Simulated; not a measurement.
# Charge state +1 of Br_N in GaN (F-43m), part 2 of 2

How does the lattice of GaN (F-43m) respond to Br_N at charge +1, and which states lie at the filling edge? The model is a cell of 54 host atoms with 1 N taken out and 1 Br put in.

Plane-wave PAW DFT, r2SCAN; relaxation and single points of a defect supercell at fixed charge in a uniform background.

So far: The starting structure; Relaxation, r2SCAN.

**3. Levels and charges at this geometry**

Level of this step: plane-wave PAW DFT, r2SCAN; single point of a charged defect supercell on the structure relaxed with r2SCAN; PAW set soft_1.

This run also reports how far each state near the gap is spread, and the spin density at the nuclei.

qp1_M1.point/input.yaml reads:

```yaml
crystal:
  checkpoint: "../qp1_M1.relax.run"
  host: checkpoint
total_charge: 1
basis:
  ecutwfc: 500
  xc_grid: 2
hamiltonian:
  xc: r2scan
  pseudopotentials: { kind: paw, paw: { folder: soft_1 } }
kpoints:
  mp_grid: { grid: [2, 2, 2], shift: [0.5, 0.5, 0.5] }
magnetization:
  spin_polarized: true
  initial_magnetization: 1
  spin_locking: { lock_magnetization: hard }
scf:
  occupations: { method: fixed }
  max_iter: 60
output:
  forces: true
  eigenvalues: true
  charged_corrections:
    epsilon: 6.0
    static_epsilon: 10.56
    defect_position: [0.416667, 0.416667, 0.416667]
  eigenstates: { localisation: true }
  populations: true
  efg: {}
checkpoint:
  read: "../qp1_M1.relax.run"
  write: "../qp1_M1.point.run"
  compress: false
  write_wavefunctions: false
  write_every: 100000
```

Started as:

```sh
> dft run input.yaml --threads 4 --pin off --max-ram 15073MiB --backend cpu --events-out ev --progress --plain --runs-dir out
```

Numbers of over 12 decimals in the logs are rounded to 6 here.

Output:

```text
[...]
crystal.checkpoint: the structure is that of <dir>, a `relax` run, at its step 7: its result, under r2scan at a charge of 1 e; 54 atoms read, 0 with a starting moment; crystal.structure_sha256 for this input is
[...]
Crystal: 54 atoms, lattice volume = 614.353 Å³
Basis set: ecut = 500 eV, 15593 PW (Γ), exchange–correlation on 144×144×144 points (8 copies of the dense FFT grid, shifted against one another)
Bands: 298, of which v1, the nominal top of the filled ones, is band 244 counted from 1 (243 counted from 0)
Symmetry: 1 space group operations
[...]
k-points: 4 of 8 (time reversal used)
[...]
Stability of the state it starts from, as read at its close in the collinear treatment: not read, because the mixer in use, unlike msr1, does not test its closes by its own steps (another_mixer); its run was given moments
Starting moments: Σ|m| = 1 μB on 54 of 54 sites; this step starts from the density that it was given
[...]
SCF iter   1: F=—  HF=-115176.209528 eV  |F-HF|=—  |Δ(HF+E_count)|=         —  Δρ=1.06e-6 (↑1.01e-6 ↓1.06e-6)  dr2=1.97e-8  dr2_τ=5.05e-11  dr2_m=7.79e-12  M=1.000 μB ∫|m|=1.060 μB  β_m=1.20  ethr=1.29e-11  ⟨swp⟩=3.0  Hψ=5870  notcnv=0
[...]
SCF iter   2: F=-115176.209528 eV  HF=-115176.209528 eV  |F-HF|=4.95e-10  |Δ(HF+E_count)|=   2.04e-9  Δρ=7.98e-7 (↑7.98e-7 ↓7.89e-7)  dr2=1.18e-8  dr2_τ=3.06e-11  dr2_m=6.50e-13  M=1.000 μB ∫|m|=1.060 μB  ethr=4.05e-12  ⟨swp⟩=2.0  Hψ=4364  notcnv=0
SCF 1 converged in 2 iterations: F = -115176.209528 eV  dr2 = 1.18e-8
[...]
this state was not tested for a lower state beside it, because the mixer in use, unlike msr1, does not test its closes by its own steps (another_mixer; see scf.mixing.algorithm and scf.lower_state_search)
SCF converged after 2 iterations
Magnetization: 1.0000 μB (244.0000 up, 243.0000 down)
Absolute magnetization: 1.0541 μB (∫|ρ↑−ρ↓|, with the PAW one-centre terms)
[...]
Per-site moments (μB) at R_I (Å): [(0.00165288, 0.802466), (0.021841, 0.802999), (0.00325174, 0.798089), [... 51 left out ...]
Free energy (F): -115176.209528 eV
[...]
Internal energy: -115176.209528 eV  (E = F + TS)
E sigma→0 (E₀):  -115176.209528 eV
Fermi energy:    12.824573 (↑ 13.148859, ↓ 9.634840) eV
[...]
--- Forces (eV/Å), atoms counted from 1 ---
  atom   1  Ga     0.00394955    -0.00071853     0.00179950
  atom   2  N     -0.00378206    -0.00266187    -0.00257252
  [... 7 atoms left out ...]
  atom  10  N      0.00732373     0.00798862     0.00642777
  [... 1 atom left out ...]
  atom  12  N     -0.00741451     0.00071007     0.00885349
  [... 9 atoms left out ...]
  atom  22  N      0.00556495     0.00658556     0.00692922
  [... 1 atom left out ...]
  atom  24  N      0.00174302    -0.00567174     0.00275284
  [... 1 atom left out ...]
  atom  26  N      0.00610202     0.00626694     0.00676567
  atom  27  Ga    -0.00690781    -0.00636383    -0.00650168
  atom  28  Br     0.00188885     0.00685231     0.00370153
  atom  29  Ga    -0.00389062    -0.00497948     0.00549966
  [... 3 atoms left out ...]
  atom  33  Ga    -0.00494293     0.00721682    -0.00273328
  [... 11 atoms left out ...]
  atom  45  Ga     0.00604661    -0.00522225    -0.00692175
  [... 9 atoms left out ...]
  max |Σ_I F_I| component: 4.31e-3 eV/Å
--- PAW observables at the nuclei: V_zz in 10²¹ V/m², potentials from the cell's mean, atoms counted from 1 ---
  [... 18 lines on atoms farther from the defect left out ...]
  atom  10  N  V_zz =    +1.686681   η = 0.3711   by run symmetry: allowed
            electrostatic potential = -518.231438 V   contact ρ = 1412.660709 e/Å³   contact ρ_s (e/Å³): all electrons +0.558071, valence +0.545272
  [... 2 lines on atoms farther from the defect left out ...]
  atom  12  N  V_zz =    +1.696188   η = 0.4403   by run symmetry: allowed
[...]
atom  22  N  V_zz =    +1.686823   η = 0.3700   by run symmetry: allowed
[...]
atom  24  N  V_zz =    +1.694492   η = 0.4400   by run symmetry: allowed
[...]
atom  26  N  V_zz =    +1.686966   η = 0.3707   by run symmetry: allowed
[...]
atom  27  Ga V_zz =   +18.797043   η = 0.0003   by run symmetry: allowed
[...]
atom  28  Br V_zz =    +0.074195   η = 0.1723   by run symmetry: allowed
[...]
atom  29  Ga V_zz =   +18.933103   η = 0.0033   by run symmetry: allowed
[...]
atom  33  Ga V_zz =   +18.917815   η = 0.0033   by run symmetry: allowed
[...]
atom  45  Ga V_zz =   +18.938531   η = 0.0035   by run symmetry: allowed
[...]
--- Charged-cell corrections in eV (Makov–Payne, q = +1.000 e, ε = 6.000 of the electrons, 10.560 with the ions) ---
[...]
E_corr1          = +0.407697  (monopole, q²α_M/2εL)
  F Makov-Payne    = n/a  (the rows are of the electrons' constant alone; dft place-levels tells what screens the charge)
[...]
--- Band table (eV; the first three rows and the last of 8) ---
[...]
[... further k-points left out ...]
--- Löwdin populations: 54 sites ---
  site symbol       q [e]    m [muB]
     0     Ga     12.1552     0.0080
     1      N      5.7962     0.0272
  [... 7 atoms left out ...]
     9      N      5.8010     0.0168
  [... 1 atom left out ...]
    11      N      5.8011     0.0159
  [... 9 atoms left out ...]
    21      N      5.8010     0.0168
  [... 1 atom left out ...]
    23      N      5.8011     0.0159
  [... 1 atom left out ...]
    25      N      5.8011     0.0168
    26     Ga     12.2561     0.0486
    27     Br      6.6828     0.0003
    28     Ga     12.2520     0.0427
  [... 3 atoms left out ...]
    32     Ga     12.2522     0.0432
  [... 11 atoms left out ...]
    44     Ga     12.2520     0.0428
  [... 9 atoms left out ...]
  spilling = 0.001760 (of n_electrons = 487.000000)
```

It took 1.9 min on 4 threads of Arm Neoverse V1, shared host; peak memory 4.8 GiB.

From eigenstates.tsv, first k-point; energies on the run's zero. The participation number counts the atoms that a state is spread over, of 54; bands count from 0.

```tsv
spin	band	energy (eV)	occupation	participation	largest share on	share
down	237	8.941	1.00	27.6	N54	0.07
down	238	8.950	1.00	32.1	N44	0.05
down	239	9.169	1.00	36.3	N4	0.04
down	240	9.169	1.00	36.3	N20	0.04
down	241	9.635	1.00	32.4	N38	0.05
down	242	9.635	1.00	32.3	N36	0.05
down	243	12.500	0.00	51.8	N2	0.03
down	244	13.803	0.00	34.1	Ga27	0.10
down	245	14.000	0.00	28.6	Ga33	0.11
down	246	14.001	0.00	28.6	Ga29	0.10
down	247	14.226	0.00	43.0	Ga27	0.07
up	238	8.923	1.00	32.4	N44	0.04
up	239	9.143	1.00	36.3	N4	0.04
up	240	9.143	1.00	36.3	N20	0.04
up	241	9.610	1.00	32.2	N38	0.05
up	242	9.610	1.00	32.2	N36	0.05
up	243	12.364	1.00	50.5	N2	0.03
up	244	13.579	0.00	29.4	Ga27	0.12
up	245	13.784	0.00	25.2	Ga33	0.12
up	246	13.787	0.00	25.2	Ga29	0.11
up	247	14.083	0.00	43.0	Ga27	0.07
up	248	14.517	0.00	41.6	Br28	0.05
```

Löwdin populations of the atoms near the centre, and their excess over far atoms of the same element, which can also hold differences between inequivalent host sites (the log counts sites from 0):

```tsv
atom	distance from the centre (Å)	electrons	excess
Br28	0.01	6.683	-
Ga29	2.40	12.252	0.086
Ga27	2.40	12.256	0.090
Ga45	2.41	12.252	0.086
Ga33	2.41	12.252	0.086
N10	3.21	5.801	0.002
N22	3.21	5.801	0.002
N24	3.21	5.801	0.002
```

The atoms' spheres hold 0.42 of the 1 μB, none over 0.03 μB.

Isotropic hyperfine couplings from the contact spin densities (Fermi contact term with core polarisation, no dipolar part), the largest:

```tsv
atom	isotope	distance from the centre (Å)	contact spin density (e/Å³)	A (MHz)
Ga27	69Ga	2.40	1.38	219.2
Ga33	69Ga	2.41	1.21	193.5
Ga45	69Ga	2.41	1.20	192.0
Ga29	69Ga	2.40	1.20	191.5
Ga15	69Ga	3.75	0.540	86.1
Ga31	69Ga	3.75	0.540	86.1
Ga43	69Ga	3.75	0.539	85.9
Ga39	69Ga	3.75	0.539	85.9
Ga11	69Ga	3.74	0.539	85.9
Ga23	69Ga	3.74	0.538	85.8
```

From the caveats of place-levels on the r2SCAN run of this state at a 2×2×2 shifted mesh, each cut to its opening words:

- charge +1 (1 μB): it parts from the run at its places by a charge that spreads by about 2.5 Å along one vector (1.3 Å or more is wide), by its potential at epsilon 6, taken for [...]
- charge +1 (1 μB): a band-filling correction moves a carrier to the host's band edge, which changes its energy by -0.475 eV
- charge +1 (1 μB): its alignment with the host at atomic sites is doubtful: the mean over the far sites moves by -0.1580 eV from their farther parts to their nearer, more than [...]
- charge +1 (1 μB): flagged: stability check not made

**4. Results**

```json
{
  "charge": "+1",
  "total moment": "1.00 μB, locked in the input",
  "energy gained in the first finished relaxation of this state as set up": "11.55 eV, from the randomly displaced start",
  "largest displacement from the ideal sites": "0.46 Å",
  "neighbours of Br28": "Ga 2.40, Ga 2.40, Ga 2.40, Ga 2.40, N 3.21, N 3.21, N 3.21, N 3.21, N 3.21, N 3.22, N 3.22, N 3.22, N 3.22, N 3.22 Å",
  "move of Br28 off its site": "0.00 Å",
  "states at the filling edge": "highest filled above lowest empty"
}
```

**Reading.** At charge +1 the cell relaxes by 11.55 eV from its start (a figure that depends in part on that start) in its first finished relaxation; after the last one (r2SCAN) atoms stand up to 0.46 Å from the ideal sites. place-levels (r2SCAN) holds charge +1 at 1 μB, and puts (+2/+1) at 2.27 eV (with band filling) and (+1/0) at 2.97 eV (with band filling) (no change of the lowest state) above the valence top, with a gap of 2.17 eV. The energy fell by 11.549 eV from the randomly displaced start; against the sites as typed, Ga27 ends farthest off, by 0.46 Å, once the mean shift is taken out. Against a neutral run at the same places, place-levels reads the difference in charge as wide (2.52 Å where it is widest against the cell, wide from 1.35 Å); the carrier so read can be that of either run. Under r2SCAN at a 2×2×2 shifted mesh, the highest filled level lies above the lowest empty one, over k-points or spin channels, which fixed occupations don't describe. Under r2SCAN at a 2×2×2 shifted mesh, the place-levels run that reads this state adds a band-filling term of -0.48 eV, which it does where it finds carriers beyond a band edge of the host. Under r2SCAN the spin or a carrier reads as spread out; as far as it is, those hyperfine couplings shrink as the cell grows and aren't those of a centre alone. Limits: r2SCAN makes the gap too small and tends to spread out bound carriers.

[Logs are printed without paths, hosts, clocks, repeated set-up lines and the standing remarks that a program may print on its own settings, such as how far it seeks lower states.]

[Hosts, paths, dates, database ids (printed as entryN), source tags and the programs' standing remarks are cut or masked in the printed files.]

[A defect's name tells the site on which it was built; relaxed atoms can leave that site.]

[For some hosts the program warned that the k-mesh of the response run may be too coarse for force constants and the static dielectric constant; such warnings are not shown here.]
